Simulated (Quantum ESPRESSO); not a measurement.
# AlAs under biaxial strain, [110] free

How do the gap, the valleys and the masses of AlAs change in a film strained to its substrate, grown along [110]? The cell was relaxed beforehand at this level; its volume lies 3.6 % over that of the starting entry.

Calculated with Quantum ESPRESSO 7.5; DFT PBE, spin-orbit coupling, plane waves, PseudoDojo fully relativistic norm-conserving pseudopotentials, table fr-pbe-0.4-standard.

This is a report of a sequence of runs, with most program output left out.

## 1. Set-up

It takes space group F-43m (No. 216, cubic). Conventional cell: a = 5.728 Å, b = 5.728 Å, c = 5.728 Å, α = 90.00°, β = 90.00°, γ = 90.00°. Nearest to Al lie 4 As at 2.48 Å. Nearest to As lie 4 Al at 2.48 Å. Farther neighbours are not listed.

## 2. Ground state

The ground state of the cell from which the strained cells are made.

The input, scf.in:

```
&CONTROL
  calculation = 'scf'
  prefix      = 'x'
  outdir      = './tmp'
  pseudo_dir  = './pseudo'
  tprnfor     = .true.
  tstress     = .true.
/
&SYSTEM
  ibrav       = 0
  nat         = 2
  ntyp        = 2
  ecutwfc     = 84.0
  occupations = 'fixed'
  nbnd        = 22
  noncolin    = .true.
  lspinorb    = .true.
/
&ELECTRONS
  conv_thr         = 1.0d-12
  mixing_beta      = 0.7
  electron_maxstep = 100
/
ATOMIC_SPECIES
 Al     26.9815  Al.upf
 As     74.9216  As.upf
CELL_PARAMETERS angstrom
     0.000000000    2.864175690    2.864175690
     2.864175690    0.000000000    2.864175690
     2.864175690    2.864175690    0.000000000
ATOMIC_POSITIONS crystal
 Al     0.000000000   0.000000000   0.000000000
 As     0.750000000   0.750000000   0.750000000
K_POINTS automatic
 6 6 6 0 0 0
```

Launch:

```sh
OMP_NUM_THREADS=1 mpirun -n 4 pw.x -nk 4 -in scf.in > scf.out
```

Elapsed: 19 s, on 4 MPI ranks of Arm Neoverse V1, shared host; peak memory 0.16 GiB; 78 s of CPU time.

Numbers from this step:

- free energy: -2949.5672 eV
- energy per atom: -1474.7836 eV
- volume per atom: 23.50 Å³
- pressure: 0.02700 GPa
- gap on the ground-state mesh: 1.398 eV

At this level the gap is 1.40 eV on the k-mesh of the self-consistent run, which can miss the band edges.

## 3. Cell, strain +0 %

The unstrained member of the series.

The input, relax.in:

```
&CONTROL
  calculation   = 'relax'
  prefix        = 'x'
  outdir        = './tmp'
  pseudo_dir    = './pseudo'
  tprnfor       = .true.
  tstress       = .true.
  forc_conv_thr = 1.5d-04
  etot_conv_thr = 1.0d-06
  nstep         = 40
/
&SYSTEM
  ibrav       = 0
  nat         = 2
  ntyp        = 2
  ecutwfc     = 84.0
  occupations = 'smearing'
  smearing    = 'gaussian'
  degauss     = 0.001
  noncolin    = .true.
  lspinorb    = .true.
/
&ELECTRONS
  conv_thr         = 1.0d-10
  mixing_beta      = 0.7
  electron_maxstep = 100
/
&IONS
/
ATOMIC_SPECIES
 Al     26.9815  Al.upf
 As     74.9216  As.upf
CELL_PARAMETERS angstrom
     0.000248229    2.864423919    2.864175690
     2.864423919    0.000248229    2.864175690
     2.864672147    2.864672147    0.000000000
ATOMIC_POSITIONS crystal
 Al     0.000000000   0.000000000   0.000000000
 As     0.750000000   0.750000000   0.750000000
K_POINTS automatic
 6 6 6 0 0 0
```

Launch:

```sh
OMP_NUM_THREADS=1 mpirun -n 4 pw.x -nk 4 -in relax.in > relax.out
```

Wall time 55 s (4 MPI ranks); peak memory 0.18 GiB.

Hardly anything moved in the relaxation; the energy changed by under 0.2 meV an atom.

The pressure is 0.02 GPa.

## 4. Band edges, strain +0 %

The curvature is taken from levels at small steps around each extremum, in 13 directions and at two step lengths.

The input, bands.in:

```
&CONTROL
  verbosity = 'high'
  calculation   = 'bands'
  prefix        = 'x'
  outdir        = './tmp'
  pseudo_dir    = './pseudo'
/
&SYSTEM
  nbnd = 34
  ibrav       = 0
  nat         = 2
  ntyp        = 2
  ecutwfc     = 84.0
  occupations = 'smearing'
  smearing    = 'gaussian'
  degauss     = 0.001
  noncolin    = .true.
  lspinorb    = .true.
/
&ELECTRONS
  diago_full_acc = .true.
  diago_thr_init = 1.0d-9
  conv_thr         = 1.0d-10
  mixing_beta      = 0.7
  electron_maxstep = 100
/
ATOMIC_SPECIES
 Al     26.9815  Al.upf
 As     74.9216  As.upf
CELL_PARAMETERS angstrom
     0.000248229    2.864423919    2.864175690
     2.864423919    0.000248229    2.864175690
     2.864672147    2.864672147    0.000000000
ATOMIC_POSITIONS crystal
 Al     0.000000000   0.000000000   0.000000000
 As     0.750000000   0.750000000   0.750000000
K_POINTS crystal
 212
  -0.500000000 -0.500000000  0.000000000 1
  -0.499998420 -0.481764511  0.018237069 1
  -0.481764511 -0.499998420  0.018237069 1
  -0.481766091 -0.481766091  0.000000000 1
  -0.487104445 -0.487104445  0.025791111 1
  -0.512893321 -0.487106679  0.000000000 1
  -0.487105562 -0.474212242  0.012895555 1
  -0.512892203 -0.499998883  0.012895555 1
      [... 204 more points cut here ...]
```

Launch:

```sh
OMP_NUM_THREADS=1 mpirun -n 4 pw.x -nk 4 -in bands.in > bands.out
```

The job ended after 3.6 min (4 MPI ranks; peak memory 0.08 GiB).

Principal masses from central differences at 0.008 and 0.03 1/Å; none where several bands meet, where no mass tensor could be fitted or where the gap at the point is too small for a parabola; 0.04 and 0.08 1/Å away from Γ, extrapolated to zero step, since the plane-wave count jumps with k; further search points (duplicates, points on the flank of a listed extremum, points without a mass tensor) are left out. Band extrema:

```
      band          point    k1    k2  k3  valleys in the zone  degeneracy  E - E_VBM (eV)  direct gap there (eV)  m1 (m_e)  m2 (m_e)  m3 (m_e)  DOS mass of one valley (m_e)  conductivity mass (m_e)  non-parabolicity (1/eV)
conduction  (-0.5,-0.5,0)  -0.5  -0.5   0                    3           2           1.398                  3.528     0.243     0.243     0.896                         0.375                    0.321                        -
conduction              Γ     0     0   0                    1           2           1.671                  1.671     0.102     0.102     0.102                         0.102                    0.102                     0.69
   valence              Γ     0     0   0                    1           4               0                  1.671         -         -         -                             -                        -                        -
```

The gap is 1.398 eV.

## 5. Cell, strain -0.5 %

The strain in the plane is imposed. The free axis is adjusted in a few runs until its stress vanishes, with the ions relaxed where symmetry leaves them free; the last run is shown.

The cell differs from the one that the last finished run ended in (a 4.051 → 4.038 Å, b 4.051 → 4.038 Å, c 4.051 → 4.063 Å).

relax.in: that of step 3 with these lines changed.

```diff
@@ -33,5 +33,5 @@
 CELL_PARAMETERS angstrom
-     0.000248229    2.864423919    2.864175690
-     2.864423919    0.000248229    2.864175690
-     2.864672147    2.864672147    0.000000000
+     0.011456703    2.861311514    2.849854812
+     2.861311514    0.011456703    2.849854812
+     2.872768217    2.872768217    0.000000000
 ATOMIC_POSITIONS crystal
```

Launch:

```sh
OMP_NUM_THREADS=1 mpirun -n 4 pw.x -nk 4 -in relax.in > relax.out
```

Run time: 2.4 min. Hardware: 4 MPI ranks; peak memory 0.17 GiB.

No atom moved by 0.005 Å in the relaxation.

With a free strain of +0.30 %, built into this cell, the stress on the free axis is gone.

## 6. Band edges, strain -0.5 %

The input, bands.in:

```
&CONTROL
  verbosity = 'high'
  calculation   = 'bands'
  prefix        = 'x'
  outdir        = './tmp'
  pseudo_dir    = './pseudo'
/
&SYSTEM
  nbnd = 34
  ibrav       = 0
  nat         = 2
  ntyp        = 2
  ecutwfc     = 84.0
  occupations = 'smearing'
  smearing    = 'gaussian'
  degauss     = 0.001
  noncolin    = .true.
  lspinorb    = .true.
/
&ELECTRONS
  diago_full_acc = .true.
  diago_thr_init = 1.0d-9
  conv_thr         = 1.0d-10
  mixing_beta      = 0.7
  electron_maxstep = 100
/
ATOMIC_SPECIES
 Al     26.9815  Al.upf
 As     74.9216  As.upf
CELL_PARAMETERS angstrom
     0.011456703    2.861311514    2.849854812
     2.861311514    0.011456703    2.849854812
     2.872768217    2.872768217    0.000000000
ATOMIC_POSITIONS crystal
 Al    -0.000580154  -0.000580154   0.000580154
 As     0.750580154   0.750580154   0.749419846
K_POINTS crystal
 212
   0.500000000  0.500000000  0.000000000 1
   0.500072936  0.518215675  0.018288610 1
   0.518215675  0.500072936  0.018288610 1
   0.518142739  0.518142739  0.000000000 1
   0.512932000  0.512932000  0.025864001 1
   0.487171146  0.512828854  0.000000000 1
   0.512880427  0.525709281  0.012932000 1
   0.487222719  0.500051573  0.012932000 1
      [... 204 more points cut here ...]
```

Launch:

```sh
OMP_NUM_THREADS=1 mpirun -n 4 pw.x -nk 4 -in bands.in > bands.out
```

Wall time 3.7 min (4 MPI ranks); peak memory 0.1 GiB.

Principal masses from central differences at 0.008 and 0.03 1/Å; none where several bands meet, where no mass tensor could be fitted or where the gap at the point is too small for a parabola; 0.04 and 0.08 1/Å away from Γ, extrapolated to zero step, since the plane-wave count jumps with k; none for the valence maximum, since another band lies close below it and the curvature changes within a few kT or between the two step lengths. Band extrema:

```
      band        point   k1   k2   k3  valleys in the zone  degeneracy  E - E_VBM (eV)  direct gap there (eV)  m1 (m_e)  m2 (m_e)  m3 (m_e)  DOS mass of one valley (m_e)  conductivity mass (m_e)  non-parabolicity (1/eV)
conduction  (0.5,0.5,0)  0.5  0.5    0                    1           2            1.35                  3.518      0.22     0.273     0.888                         0.376                    0.321                        -
conduction  (0,0.5,0.5)    0  0.5  0.5                    2           2           1.373                  3.529     0.241     0.242     0.884                         0.372                    0.318                        -
conduction            Γ    0    0    0                    1           2           1.705                  1.705     0.102     0.104     0.107                         0.104                    0.104                     0.68
   valence            Γ    0    0    0                    1           2               0                  1.705         -         -         -                             -                        -                        -
```

The gap is 1.350 eV, -48 meV against the first member of the series.

## 7. Cell, strain +0.5 %

The cell differs from the one that the last finished run ended in (a 4.038 → 4.063 Å, b 4.038 → 4.063 Å, c 4.063 → 4.040 Å, α 59.8 → 60.2°, β 59.8 → 60.2°, γ 59.9 → 60.1°).

relax.in: that of step 5 with these lines changed.

```diff
@@ -33,5 +33,5 @@
 CELL_PARAMETERS angstrom
-     0.011456703    2.861311514    2.849854812
-     2.861311514    0.011456703    2.849854812
-     2.872768217    2.872768217    0.000000000
+    -0.010960246    2.867536323    2.878496568
+     2.867536323   -0.010960246    2.878496568
+     2.856576077    2.856576077    0.000000000
 ATOMIC_POSITIONS crystal
```

Launch:

```sh
OMP_NUM_THREADS=1 mpirun -n 4 pw.x -nk 4 -in relax.in > relax.out
```

Wall time 2.5 min (4 MPI ranks); peak memory 0.18 GiB; 9.8 min of CPU time.

No atom moved by 0.005 Å in the relaxation.

With a free strain of -0.27 %, built into this cell, the stress on the free axis is gone.

## 8. Band edges, strain +0.5 %

The input, bands.in:

```
&CONTROL
  verbosity = 'high'
  calculation   = 'bands'
  prefix        = 'x'
  outdir        = './tmp'
  pseudo_dir    = './pseudo'
/
&SYSTEM
  nbnd = 34
  ibrav       = 0
  nat         = 2
  ntyp        = 2
  ecutwfc     = 84.0
  occupations = 'smearing'
  smearing    = 'gaussian'
  degauss     = 0.001
  noncolin    = .true.
  lspinorb    = .true.
/
&ELECTRONS
  diago_full_acc = .true.
  diago_thr_init = 1.0d-9
  conv_thr         = 1.0d-10
  mixing_beta      = 0.7
  electron_maxstep = 100
/
ATOMIC_SPECIES
 Al     26.9815  Al.upf
 As     74.9216  As.upf
CELL_PARAMETERS angstrom
    -0.010960246    2.867536323    2.878496568
     2.867536323   -0.010960246    2.878496568
     2.856576077    2.856576077    0.000000000
ATOMIC_POSITIONS crystal
 Al     0.000524110   0.000524110  -0.000524110
 As     0.749475890   0.749475890   0.750524110
K_POINTS crystal
 212
   0.500000000  0.500000000  0.000000000 1
   0.499930225  0.518255303  0.018185528 1
   0.518255303  0.499930225  0.018185528 1
   0.518325078  0.518325078  0.000000000 1
   0.512859110  0.512859110  0.025718221 1
   0.487042213  0.512957787  0.000000000 1
   0.512908449  0.525866236  0.012859110 1
   0.486992874  0.499950662  0.012859110 1
      [... 204 more points cut here ...]
```

Launch:

```sh
OMP_NUM_THREADS=1 mpirun -n 4 pw.x -nk 4 -in bands.in > bands.out
```

Wall time 3.6 min (4 MPI ranks); peak memory 0.1 GiB.

Principal masses from central differences at 0.008 and 0.03 1/Å; none where several bands meet, where no mass tensor could be fitted or where the gap at the point is too small for a parabola; 0.04 and 0.08 1/Å away from Γ, extrapolated to zero step, since the plane-wave count jumps with k; none for the valence maximum, since another band lies close below it and the curvature changes within a few kT or between the two step lengths. Band extrema:

```
      band        point   k1   k2   k3  valleys in the zone  degeneracy  E - E_VBM (eV)  direct gap there (eV)  m1 (m_e)  m2 (m_e)  m3 (m_e)  DOS mass of one valley (m_e)  conductivity mass (m_e)  non-parabolicity (1/eV)
conduction  (0.5,0.5,0)  0.5  0.5    0                    1           2           1.398                  3.503      0.22     0.271     0.898                         0.377                    0.321                        -
conduction  (0,0.5,0.5)    0  0.5  0.5                    2           2           1.383                  3.526     0.244     0.245     0.908                         0.379                    0.323                        -
conduction            Γ    0    0    0                    1           2           1.594                  1.594    0.0972    0.0997     0.102                        0.0995                   0.0995                     0.71
   valence            Γ    0    0    0                    1           2               0                  1.594         -         -         -                             -                        -                        -
```

The gap is 1.383 eV, -14 meV against the first member of the series.

## 9. Cell, strain -1 %

The cell differs from the one that the last finished run ended in (a 4.063 → 4.026 Å, b 4.063 → 4.026 Å, c 4.040 → 4.075 Å, α 60.2 → 59.6°, β 60.2 → 59.6°, γ 60.1 → 59.7°).

relax.in: that of step 7 with these lines changed.

```diff
@@ -33,5 +33,5 @@
 CELL_PARAMETERS angstrom
-    -0.010960246    2.867536323    2.878496568
-     2.867536323   -0.010960246    2.878496568
-     2.856576077    2.856576077    0.000000000
+     0.023066162    2.858600095    2.835533933
+     2.858600095    0.023066162    2.835533933
+     2.881666256    2.881666256    0.000000000
 ATOMIC_POSITIONS crystal
```

Launch:

```sh
OMP_NUM_THREADS=1 mpirun -n 4 pw.x -nk 4 -in relax.in > relax.out
```

Wall time 2.7 min (4 MPI ranks); peak memory 0.17 GiB; 11 min of CPU time.

Relaxation path:

```
step  energy less that of the first step (eV)  largest force (eV/Å)
   1                                   0.0000                0.1230
   2                                  -0.0005                0.0773
   3                                  -0.0008                0.0269
   4                                  -0.0008                0.0001
   5                                  -0.0008                0.0000
```

Final coordinates:

```
CELL_PARAMETERS angstrom
0.02307 2.85860 2.83553
2.85860 0.02307 2.83553
2.88167 2.88167 0.00000
ATOMIC_POSITIONS crystal
Al 0.99880 0.99880 0.00120
As 0.75120 0.75120 0.74880
```

With a free strain of +0.61 %, built into this cell, the stress on the free axis is gone.

## 10. Band edges, strain -1 %

The input, bands.in:

```
&CONTROL
  verbosity = 'high'
  calculation   = 'bands'
  prefix        = 'x'
  outdir        = './tmp'
  pseudo_dir    = './pseudo'
/
&SYSTEM
  nbnd = 34
  ibrav       = 0
  nat         = 2
  ntyp        = 2
  ecutwfc     = 84.0
  occupations = 'smearing'
  smearing    = 'gaussian'
  degauss     = 0.001
  noncolin    = .true.
  lspinorb    = .true.
/
&ELECTRONS
  diago_full_acc = .true.
  diago_thr_init = 1.0d-9
  conv_thr         = 1.0d-10
  mixing_beta      = 0.7
  electron_maxstep = 100
/
ATOMIC_SPECIES
 Al     26.9815  Al.upf
 As     74.9216  As.upf
CELL_PARAMETERS angstrom
     0.023066162    2.858600095    2.835533933
     2.858600095    0.023066162    2.835533933
     2.881666256    2.881666256    0.000000000
ATOMIC_POSITIONS crystal
 Al    -0.001200285  -0.001200285   0.001200285
 As     0.751200285   0.751200285   0.748799715
K_POINTS crystal
 212
   0.500000000  0.500000000  0.000000000 1
   0.500146844  0.518198413  0.018345257 1
   0.518198413  0.500146844  0.018345257 1
   0.518051570  0.518051570  0.000000000 1
   0.512972056  0.512972056  0.025944111 1
   0.487235613  0.512764387  0.000000000 1
   0.512868222  0.525632609  0.012972056 1
   0.487339447  0.500103834  0.012972056 1
      [... 204 more points cut here ...]
```

Launch:

```sh
OMP_NUM_THREADS=1 mpirun -n 4 pw.x -nk 4 -in bands.in > bands.out
```

Wall time 3.7 min (4 MPI ranks); peak memory 0.1 GiB; 15 min of CPU time.

Principal masses from central differences at 0.008 and 0.03 1/Å; none where several bands meet, where no mass tensor could be fitted or where the gap at the point is too small for a parabola; 0.04 and 0.08 1/Å away from Γ, extrapolated to zero step, since the plane-wave count jumps with k; none for the valence maximum, since another band lies close below it and the curvature changes within a few kT or between the two step lengths. Band extrema:

```
      band        point   k1   k2   k3  valleys in the zone  degeneracy  E - E_VBM (eV)  direct gap there (eV)  m1 (m_e)  m2 (m_e)  m3 (m_e)  DOS mass of one valley (m_e)  conductivity mass (m_e)  non-parabolicity (1/eV)
conduction  (0.5,0.5,0)  0.5  0.5    0                    1           2           1.292                   3.48     0.201     0.312     0.877                          0.38                    0.322                        -
conduction  (0,0.5,0.5)    0  0.5  0.5                    2           2           1.346                   3.53     0.239      0.24     0.873                         0.369                    0.316                        -
conduction            Γ    0    0    0                    1           2           1.731                  1.731     0.101     0.106     0.113                         0.106                    0.106                     0.67
   valence            Γ    0    0    0                    1           2               0                  1.731         -         -         -                             -                        -                        -
```

The gap is 1.292 eV, -106 meV against the first member of the series.

## 11. Cell, strain +1 %

The cell differs from the one that the last finished run ended in (a 4.026 → 4.076 Å, b 4.026 → 4.076 Å, c 4.075 → 4.029 Å, α 59.6 → 60.4°, β 59.6 → 60.4°, γ 59.7 → 60.3°).

relax.in: that of step 9 with these lines changed.

```diff
@@ -33,5 +33,5 @@
 CELL_PARAMETERS angstrom
-     0.023066162    2.858600095    2.835533933
-     2.858600095    0.023066162    2.835533933
-     2.881666256    2.881666256    0.000000000
+    -0.022035058    2.870782389    2.892817447
+     2.870782389   -0.022035058    2.892817447
+     2.848747330    2.848747330    0.000000000
 ATOMIC_POSITIONS crystal
```

Launch:

```sh
OMP_NUM_THREADS=1 mpirun -n 4 pw.x -nk 4 -in relax.in > relax.out
```

The job ended after 2.7 min (4 MPI ranks; peak memory 0.18 GiB; 11 min of CPU time).

With a free strain of -0.54 %, built into this cell, the stress on the free axis is gone.

(Part 1 of 2 ends here.)

[Launcher and loader lines and one remark on files are left out of these logs.]

[Logs are printed without paths, hosts, clocks, repeated set-up lines and the standing remarks that a program may print on its own settings, such as how far it seeks lower states.]

[Hosts, paths, dates, database ids (printed as entryN), source tags and the programs' standing remarks are cut or masked in the printed files.]
